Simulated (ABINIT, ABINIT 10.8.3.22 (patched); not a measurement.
## A GW run on KZnF3 (Pm-3m) in ABINIT, with inputs changed

Aim: change inputs of a GW run on KZnF3 (Pm-3m) and see what moves.

Calculated with ABINIT 10.8.3.22 (patched build); PBE and many-body steps on it, plane waves.

## Step 1: The starting structure

It takes space group Pm-3m (No. 221, cubic). The conventional cell has a = 4.050 Å, b = 4.050 Å, c = 4.050 Å, α = 90.00°, β = 90.00°, γ = 90.00°. Nearest to K lie 12 F at 2.86 Å. Nearest to Zn lie 6 F at 2.03 Å. Nearest to F lie 2 Zn at 2.03 Å and 4 K at 2.86 Å. Farther neighbours and most contacts between anions are not listed.

The cell and positions come from the Crystallography Open Database and are kept as given unless a step says otherwise.

## Step 2: Screening, 2×2×2 mesh, 75 bands, screening to 122.5 eV

This step: ABINIT 10.8.3.22 (patched build); RPA screening on PBE, plane waves, norm-conserving pseudopotentials.

The RPA dielectric matrix is built and inverted for each q.

run.abi reads:

```
acell 3*1.0 Angstrom
rprim 
  4.050000000000 0.000000000000 0.000000000000
  0.000000000000 4.050000000000 0.000000000000
  0.000000000000 0.000000000000 4.050000000000
ntypat 3
znucl 19 30 9
natom 5
typat 1 2 3 3 3
xred 
  0.000000000000 0.000000000000 0.000000000000
  0.500000000000 0.500000000000 0.500000000000
  0.500000000000 0.500000000000 0.000000000000
  0.000000000000 0.500000000000 0.500000000000
  0.500000000000 0.000000000000 0.500000000000
pp_dirpath "pseudos"
pseudos "K.upf, Zn.upf, F.upf"
ecut 38
ngkpt 2 2 2
nshiftk 1
shiftk 0 0 0
kptopt 1
chksymbreak 0
istwfk *1
occopt 1
irdwfk 1
optdriver 3
nband 75
ecuteps 4.5
inclvkb 2
awtr 1
symchi 1
indata_prefix "in"
outdata_prefix "out"
tmpdata_prefix "tmp"
```

Launch:

```console
$ abinit run.abi > log
```

What it wrote:

```text
.Version 10.8.3.22 of ABINIT. v10.8.2 released Aug 2026.

 Symmetries : space group Pm -3 m (#221); Bravais cP (primitive cubic)
[... echo of the input left out ...]
== DATASET  1 ==================================================================
-   mpi_nproc: 1, omp_nthreads: -1 (-1 if OMP is not activated)

--- !DatasetInfo
iteration_state: {dtset: 1, }
dimensions: {natom: 5, nkpt: 4, mband: 75, nsppol: 1, nspinor: 1, nspden: 1, mpw: 5056, }
cutoff_energies: {ecut:  38.0, pawecutdg:  -1.0, }
electrons: {nelect:   5.00000000E+01, charge:   0.00000000E+00, occopt:   1.00000000E+00, tsmear:   1.00000000E-02, }

 SCREENING: Calculation of the susceptibility and dielectric matrices

 Based on a program developped by R.W. Godby, V. Olevano, G. Onida, and L. Reining.
 Incorporated in ABINIT by V. Olevano, G.-M. Rignanese, and M. Torrent.
.Using double precision arithmetic ; gwpc =  8

[... cell and pseudopotentials left out ...]
--------------------------------------------------------------------------------

 ==== K-mesh for the wavefunctions ====
 Number of points in the irreducible wedge :     4
[... list of points left out ...]
 Together with 48 symmetry operations and time-reversal symmetry
 yields     8 points in the full Brillouin Zone.

 ==== Q-mesh for the screening function ====
 Number of points in the irreducible wedge :     4
[... list of points left out ...]
 Together with 48 symmetry operations and time-reversal symmetry
 yields     8 points in the full Brillouin Zone.

 setmesh: FFT mesh size selected  =    30x   30x   30
          total number of points  =        27000

 vcoul_init : cutoff-mode = AUXILIARY_FUNCTION
 q-points for optical limit:   1
     1)      0.000010    0.000020    0.000030

- screening: taking advantage of time-reversal symmetry
- Maximum band index for partially occupied states nbvw = 25
- Remaining bands to be divided among processors   nbcw = 50
- Number of bands treated by each node ~50

 Number of electrons calculated from density =   50.0000; Expected =   50.0000
 average of density, n =  0.111534
 r_s =    1.2887
 omega_plasma =   32.2151 [eV]

 calculating chi0 at frequencies [eV] :
  1    0.000000E+00    0.000000E+00
  2    0.000000E+00    3.221512E+01

--------------------------------------------------------------------------------
  q-point number  1        q = ( 0.000000, 0.000000, 0.000000) [r.l.u.]
--------------------------------------------------------------------------------
[... chi0 elements left out ...]
 For q-point:  0.000010 0.000020 0.000030
  dielectric constant =   2.3086
  dielectric constant without local fields =   2.4416

  Average fulfillment of the sum rule on Im[epsilon] for q-point    1 :     28.66  [%]
[... wings left out ...]
  q-point number  2        q = ( 0.500000, 0.000000, 0.000000) [r.l.u.]
--------------------------------------------------------------------------------
[... chi0 elements left out ...]
  Average fulfillment of the sum rule on Im[epsilon] for q-point    2 :     34.97  [%]

 [... 2 further q-points ...]
```

It took 28 s on 1 MPI rank of Arm Neoverse V1, shared host; peak memory 0.25 GiB.

This step gave:

| Item | Value |
| --- | --- |
| ε∞ with local fields, on this mesh, along the program's q direction | 2.309 |
| the same without local fields | 2.442 |
| plasma frequency | 32.22 eV |
| plane waves in the screening matrix | 203 |

Local fields lower ε∞ by 5 %. On a Γ-centred mesh this coarse the value itself is usually too large, while a short band sum pulls it down.

## Step 3: Base

The self-energy is evaluated for the states that the input lists, and the levels follow from it, in one-shot runs by the linearised quasiparticle equation.

This step: G0W0 on PBE, plane waves, norm-conserving pseudopotentials.

run.abi: that of step 2 with these lines changed.

```diff
@@ -26,8 +26,17 @@
 irdwfk 1
-optdriver 3
+optdriver 4
 nband 75
+gwcalctyp 0
+ecutsigx 38
+symsigma 1
+nkptgw 2
+kptgw 
+  0.5000000000 0.5000000000 0.5000000000
+  0.0000000000 0.0000000000 0.0000000000
+bdgw 
+  24 28
+  23 28
 ecuteps 4.5
-inclvkb 2
-awtr 1
-symchi 1
+irdscr 1
+ppmodel 1
 indata_prefix "in"
```

Launch:

```console
$ abinit run.abi > log
```

What it wrote:

```text
.Version 10.8.3.22 of ABINIT. v10.8.2 released Aug 2026.

 Symmetries : space group Pm -3 m (#221); Bravais cP (primitive cubic)
[... echo of the input left out ...]
== DATASET  1 ==================================================================
-   mpi_nproc: 1, omp_nthreads: -1 (-1 if OMP is not activated)

--- !DatasetInfo
iteration_state: {dtset: 1, }
dimensions: {natom: 5, nkpt: 4, mband: 75, nsppol: 1, nspinor: 1, nspden: 1, mpw: 5056, }
cutoff_energies: {ecut:  38.0, pawecutdg:  -1.0, }
electrons: {nelect:   5.00000000E+01, charge:   0.00000000E+00, occopt:   1.00000000E+00, tsmear:   1.00000000E-02, }

 SIGMA: Calculation of the GW corrections

 Based on a program developped by R.W. Godby, V. Olevano, G. Onida, and L. Reining.
 Incorporated in ABINIT by V. Olevano, G.-M. Rignanese, and M. Torrent.
.Using double precision arithmetic ; gwpc =  8

[... cell and pseudopotentials left out ...]
--------------------------------------------------------------------------------

 ==== K-mesh for the wavefunctions ====
 Number of points in the irreducible wedge :     4
[... list of points left out ...]
 Together with 48 symmetry operations and time-reversal symmetry
 yields     8 points in the full Brillouin Zone.

 ==== Q-mesh for screening function ====
 Number of points in the irreducible wedge :     4
[... list of points left out ...]
 Together with 48 symmetry operations and time-reversal symmetry
 yields     8 points in the full Brillouin Zone.

 vcoul_init : cutoff-mode = AUXILIARY_FUNCTION
 q-points for optical limit:   1
     1)      0.000010    0.000020    0.000030
 setmesh: FFT mesh size selected  =    45x   45x   45
          total number of points  =        91125

 Number of electrons calculated from density =   50.0000; Expected =   50.0000
 average of density, n =  0.111534
 r_s =    1.2887
 omega_plasma =   32.2151 [eV]

 === KS Band Gaps ===
  >>>> For spin  1
   Minimum direct gap =   5.7127 [eV], located at k-point      :   0.0000  0.0000  0.0000
   Fundamental gap    =   3.9914 [eV], Top of valence bands at :   0.5000  0.5000  0.5000
                                       Bottom of conduction at :   0.0000  0.0000  0.0000
 SIGMA fundamental parameters:
 PLASMON POLE MODEL  1
 number of plane-waves for SigmaX                 4945
 number of plane-waves for SigmaC and W            203
 number of plane-waves for wavefunctions          4945
 number of bands                                    75
 number of independent spin polarizations            1
 number of spinorial components                      1
 number of k-points in IBZ                           4
 number of q-points in IBZ                           4
 number of symmetry operations                      48
 number of k-points in BZ                            8
 number of q-points in BZ                            8
 number of frequencies for dSigma/dE                 9
 frequency step for dSigma/dE [eV]                0.25
 number of omega for Sigma on real axis              0
 max omega for Sigma on real axis  [eV]           0.00
 zcut for avoiding poles [eV]                     0.10

 EPSILON^-1 parameters (SCR file):
 dimension of the eps^-1 matrix on file            203
 dimension of the eps^-1 matrix used               203
 number of plane-waves for wavefunctions          4945
 number of bands                                    75
 number of q-points in IBZ                           4
 number of frequencies                               2
 number of real frequencies                          1
 number of imag frequencies                          1

 matrix elements of self-energy operator (all in [eV])

 Perturbative Calculation

--- !SelfEnergy_ee
iteration_state: {dtset: 1, }
kpoint     : [   0.500,    0.500,    0.500, ]
spin       : 1
KS_gap     :    8.610
QP_gap     :   12.375
Delta_QP_KS:    3.766
data: !SigmaeeData |
     Band     E0 <VxcDFT>   SigX SigC(E0)      Z dSigC/dE  Sig(E)    E-E0       E
       24   2.046 -29.390 -36.513   5.290   0.824  -0.213 -30.901  -1.511   0.535
       25   2.046 -29.390 -36.513   5.290   0.824  -0.213 -30.901  -1.511   0.535
       26  10.655 -11.244  -5.750  -2.950   0.886  -0.129  -8.989   2.255  12.910
       27  10.655 -11.244  -5.750  -2.950   0.886  -0.129  -8.989   2.255  12.910
       28  10.655 -11.244  -5.750  -2.950   0.886  -0.129  -8.989   2.255  12.910

--- !SelfEnergy_ee
iteration_state: {dtset: 1, }
kpoint     : [   0.000,    0.000,    0.000, ]
spin       : 1
KS_gap     :    5.713
QP_gap     :    9.027
Delta_QP_KS:    3.314
data: !SigmaeeData |
     Band     E0 <VxcDFT>   SigX SigC(E0)      Z dSigC/dE  Sig(E)    E-E0       E
       23   0.324 -22.630 -29.881   5.384   0.810  -0.234 -24.143  -1.513  -1.188
       24   0.324 -22.630 -29.881   5.384   0.810  -0.234 -24.143  -1.513  -1.188
       25   0.324 -22.630 -29.881   5.384   0.810  -0.234 -24.143  -1.513  -1.188
       26   6.037 -13.076  -8.140  -2.883   0.878  -0.139 -11.275   1.802   7.839
       27  10.915  -9.920  -4.552  -2.816   0.895  -0.117  -7.636   2.285  13.199
       28  10.915  -9.920  -4.552  -2.816   0.895  -0.117  -7.636   2.285  13.199

== END DATASET(S) ==============================================================
================================================================================

 -outvars: echo values of variables after computation  --------
           etotal      0.0000000000E+00
            nband          75
             nkpt           4
          spgroup         221
 [... the other variables as echoed above ...]

 Calculation completed.
```

The job ended after 12 s (1 MPI rank; peak memory 0.29 GiB).

Numbers from this step:

| Quantity | Value |
| --- | --- |
| G0W0 gap on the points computed | 7.304 eV |
| starting gap on the mesh | 3.991 eV |
| k of the valence top | 0.5, 0.5, 0.5 |
| k of the conduction bottom | 0, 0, 0 |
| Z at the valence top | 0.824 |
| Z at the conduction bottom | 0.878 |
| least direct G0W0 gap on the computed points | 9.027 eV |

The gap on the mesh goes from 3.99 eV to 7.30 eV, a correction of +3.31 eV.

## Step 4: Coulomb singularity

run.abi: that of step 3 with these lines changed.

```diff
@@ -41,2 +41,3 @@
 ppmodel 1
+gw_icutcoul 0
 indata_prefix "in"
```

Launch:

```console
$ abinit run.abi > log
```

What it wrote:

```text
.Version 10.8.3.22 of ABINIT. v10.8.2 released Aug 2026.

 Symmetries : space group Pm -3 m (#221); Bravais cP (primitive cubic)
[... echo of the input left out ...]
== DATASET  1 ==================================================================
-   mpi_nproc: 1, omp_nthreads: -1 (-1 if OMP is not activated)

--- !DatasetInfo
iteration_state: {dtset: 1, }
dimensions: {natom: 5, nkpt: 4, mband: 75, nsppol: 1, nspinor: 1, nspden: 1, mpw: 5056, }
cutoff_energies: {ecut:  38.0, pawecutdg:  -1.0, }
electrons: {nelect:   5.00000000E+01, charge:   0.00000000E+00, occopt:   1.00000000E+00, tsmear:   1.00000000E-02, }

 SIGMA: Calculation of the GW corrections

 Based on a program developped by R.W. Godby, V. Olevano, G. Onida, and L. Reining.
 Incorporated in ABINIT by V. Olevano, G.-M. Rignanese, and M. Torrent.
.Using double precision arithmetic ; gwpc =  8

[... cell and pseudopotentials left out ...]
--------------------------------------------------------------------------------

 ==== K-mesh for the wavefunctions ====
 Number of points in the irreducible wedge :     4
[... list of points left out ...]
 Together with 48 symmetry operations and time-reversal symmetry
 yields     8 points in the full Brillouin Zone.

 ==== Q-mesh for screening function ====
 Number of points in the irreducible wedge :     4
[... list of points left out ...]
 Together with 48 symmetry operations and time-reversal symmetry
 yields     8 points in the full Brillouin Zone.

 === Spherical cutoff ===

  Cutoff radius .........     9.4956 [Bohr]
  Volume of the sphere ..    3586.34 [Bohr^3]
 q-points for optical limit:   1
     1)      0.000010    0.000020    0.000030
 setmesh: FFT mesh size selected  =    45x   45x   45
          total number of points  =        91125

[...]
number of omega for Sigma on real axis              0
 max omega for Sigma on real axis  [eV]           0.00
 zcut for avoiding poles [eV]                     0.10

 EPSILON^-1 parameters (SCR file):
 dimension of the eps^-1 matrix on file            203
 dimension of the eps^-1 matrix used               203
 number of plane-waves for wavefunctions          4945
 number of bands                                    75
 number of q-points in IBZ                           4
 number of frequencies                               2
 number of real frequencies                          1
 number of imag frequencies                          1

 matrix elements of self-energy operator (all in [eV])

 Perturbative Calculation

--- !SelfEnergy_ee
iteration_state: {dtset: 1, }
kpoint     : [   0.500,    0.500,    0.500, ]
spin       : 1
KS_gap     :    8.610
QP_gap     :   12.704
Delta_QP_KS:    4.095
data: !SigmaeeData |
     Band     E0 <VxcDFT>   SigX SigC(E0)      Z dSigC/dE  Sig(E)    E-E0       E
       24   2.046 -29.390 -36.999   5.155   0.828  -0.207 -31.423  -2.033   0.013
       25   2.046 -29.390 -36.999   5.155   0.828  -0.207 -31.423  -2.033   0.013
       26  10.655 -11.244  -5.826  -3.086   0.884  -0.131  -9.183   2.062  12.717
[...]
--- !SelfEnergy_ee
iteration_state: {dtset: 1, }
kpoint     : [   0.000,    0.000,    0.000, ]
spin       : 1
KS_gap     :    5.713
QP_gap     :    9.254
Delta_QP_KS:    3.542
data: !SigmaeeData |
     Band     E0 <VxcDFT>   SigX SigC(E0)      Z dSigC/dE  Sig(E)    E-E0       E
[...]
27  10.915  -9.920  -4.609  -3.000   0.891  -0.123  -7.861   2.059  12.973
       28  10.915  -9.920  -4.609  -3.000   0.891  -0.123  -7.861   2.059  12.973

== END DATASET(S) ==============================================================
================================================================================

 -outvars: echo values of variables after computation  --------
           etotal      0.0000000000E+00
            nband          75
             nkpt           4
          spgroup         221
 [... the other variables as echoed above ...]

 Calculation completed.
```

The job ended after 11 s (1 MPI rank; peak memory 0.29 GiB).

This step gave:

* G0W0 gap on the points computed: 7.579 eV
* starting gap on the mesh: 3.991 eV
* k of the valence top: 0.5, 0.5, 0.5
* k of the conduction bottom: 0, 0, 0
* Z at the valence top: 0.828
* Z at the conduction bottom: 0.876
* least direct G0W0 gap on the computed points: 9.254 eV

Against G0W0 in ABINIT (2×2×2 mesh, 75 bands, screening to 122.5 eV, Godby-Needs plasmon pole), the gap moves by +0.275 eV.

## Step 5: Side by side

Times are wall times on 1 MPI rank of Arm Neoverse V1, shared host, good to a factor of about two. A run's time includes the screening step that it read.

| run | mesh | bands | screening cutoff (eV) | DFT gap (eV) | gap on the mesh (eV) | direct (eV) | ε∞ used | time |
| --- | --- | --- | --- | --- | --- | --- | --- | --- |
| base | 2×2×2 | 75 | 122.5 | 3.991 | 7.304 | 9.027 | 2.31 | 39 s |
| Coulomb singularity | 2×2×2 | 75 | 122.5 | 3.991 | 7.579 | 9.254 | 2.31 | 39 s |

## Step 6: Outcome

| Property | Result |
| --- | --- |
| base | 7.304 eV |
| Coulomb singularity | 7.579 eV |
| known limits | not at the basis limit; d shell near the gap, gap tends to lie low; coarse k mesh |

Coulomb singularity: +0.275 eV against base (keys changed: gw_icutcoul). Bands and cutoff are finite, so the gap is not at the basis limit. The miss can reach some tenths of an eV and take either sign; the mesh is an error of its own. In the G0W0 runs levels were corrected at 2 k points alone, so a gap called «on the mesh» is the least over those, and an edge elsewhere would be missed. The 2×2×2 mesh is coarse for this cell, which bears on the long-range parts of exchange and screening. This is the ideal cubic cell; many perovskites, halides above all, are cubic only on average, and local tilts or off-centring can widen the gap. A d shell, filled or nearly so, lies near the gap. One-shot GW converges very slowly in bands there, not always from below, and on a semilocal start the gap tends to come out low; starts rich in exact exchange can overshoot instead.

[Paths, hosts, dates, memory and timing lines, banners, echoed tables and standing remarks are left out of the program output.]

[Logs are printed without paths, hosts, clocks, repeated set-up lines and the standing remarks that a program may print on its own settings, such as how far it seeks lower states.]

[Runs of the session that timed out or met a known fault of the program may be left out.]

[Hosts, paths, dates, database ids (printed as entryN), source tags and the programs' standing remarks are cut or masked in the printed files.]

[G0W0 gaps are taken among the corrected bands and points alone; a level outside them can change the order at an edge.]

[Where the unnamed code stands beside ABINIT at settings called matched, ABINIT's density can come from a denser mesh and the files from another edition; pairs whose starting gaps differed by over 0.03 eV were left out, so agreement reads better than it is.]
